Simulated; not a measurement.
In doubt: masses and optical values from hybrid runs of this build are listed as unsure, which bears on the screening that GW takes from such a start.

Rows from a G0W0 calculation on SbSI (Pna2_1) (G0W0 on PBE0, plane waves, PAW; 2×2×4 mesh, 428 empty bands, screening to 60 eV), in eV. Spin-orbit coupling is left out.

| row | Σx | Σc | Vxc | Z |
| --- | --- | --- | --- | --- |
| A | -16.74 | 1.49 | -15.59 | 0.79 |
| B | -8.88 | -3.03 | -12.06 | 0.81 |
| C | -9.01 | -3.01 | -12.17 | 0.81 |
| D | -17.05 | 1.53 | -15.85 | 0.79 |
| E | -9.36 | -3.07 | -12.64 | 0.81 |
| F | -17.04 | 1.69 | -15.66 | 0.79 |

Q: Which rows are filled states and which are empty ones, and how can one tell?

Filled: A, D and F. Empty: B, C and E. The sign of Σc tells: for a filled state bare exchange, which holds its interaction with itself, lies below Vxc (Σx − Vxc is -1.2 eV or lower here) and screening gives part back as a positive Σc. For an empty state Σx lies above Vxc (+3.2 eV or more) and the Coulomb hole leaves Σc negative.

Run time: 44 s on 1 × NVIDIA GB200 (shared by up to 2 runs) with 24 threads of Arm Neoverse V2, shared host (G0W0, PBE0, SbSI, 12 atoms, k-mesh 2×2×4, cutoff 420 eV, 428 empty bands, screening cutoff 60 eV, contour deformation).

[Runs of the session that timed out or met a known fault of the program may be left out.]

[Cells called generated may have been cut or substituted from an entry of the Crystallography Open Database or the Materials Project.]

[Hosts, paths, dates, database ids (printed as entryN), source tags and the programs' standing remarks are cut or masked in the printed files.]
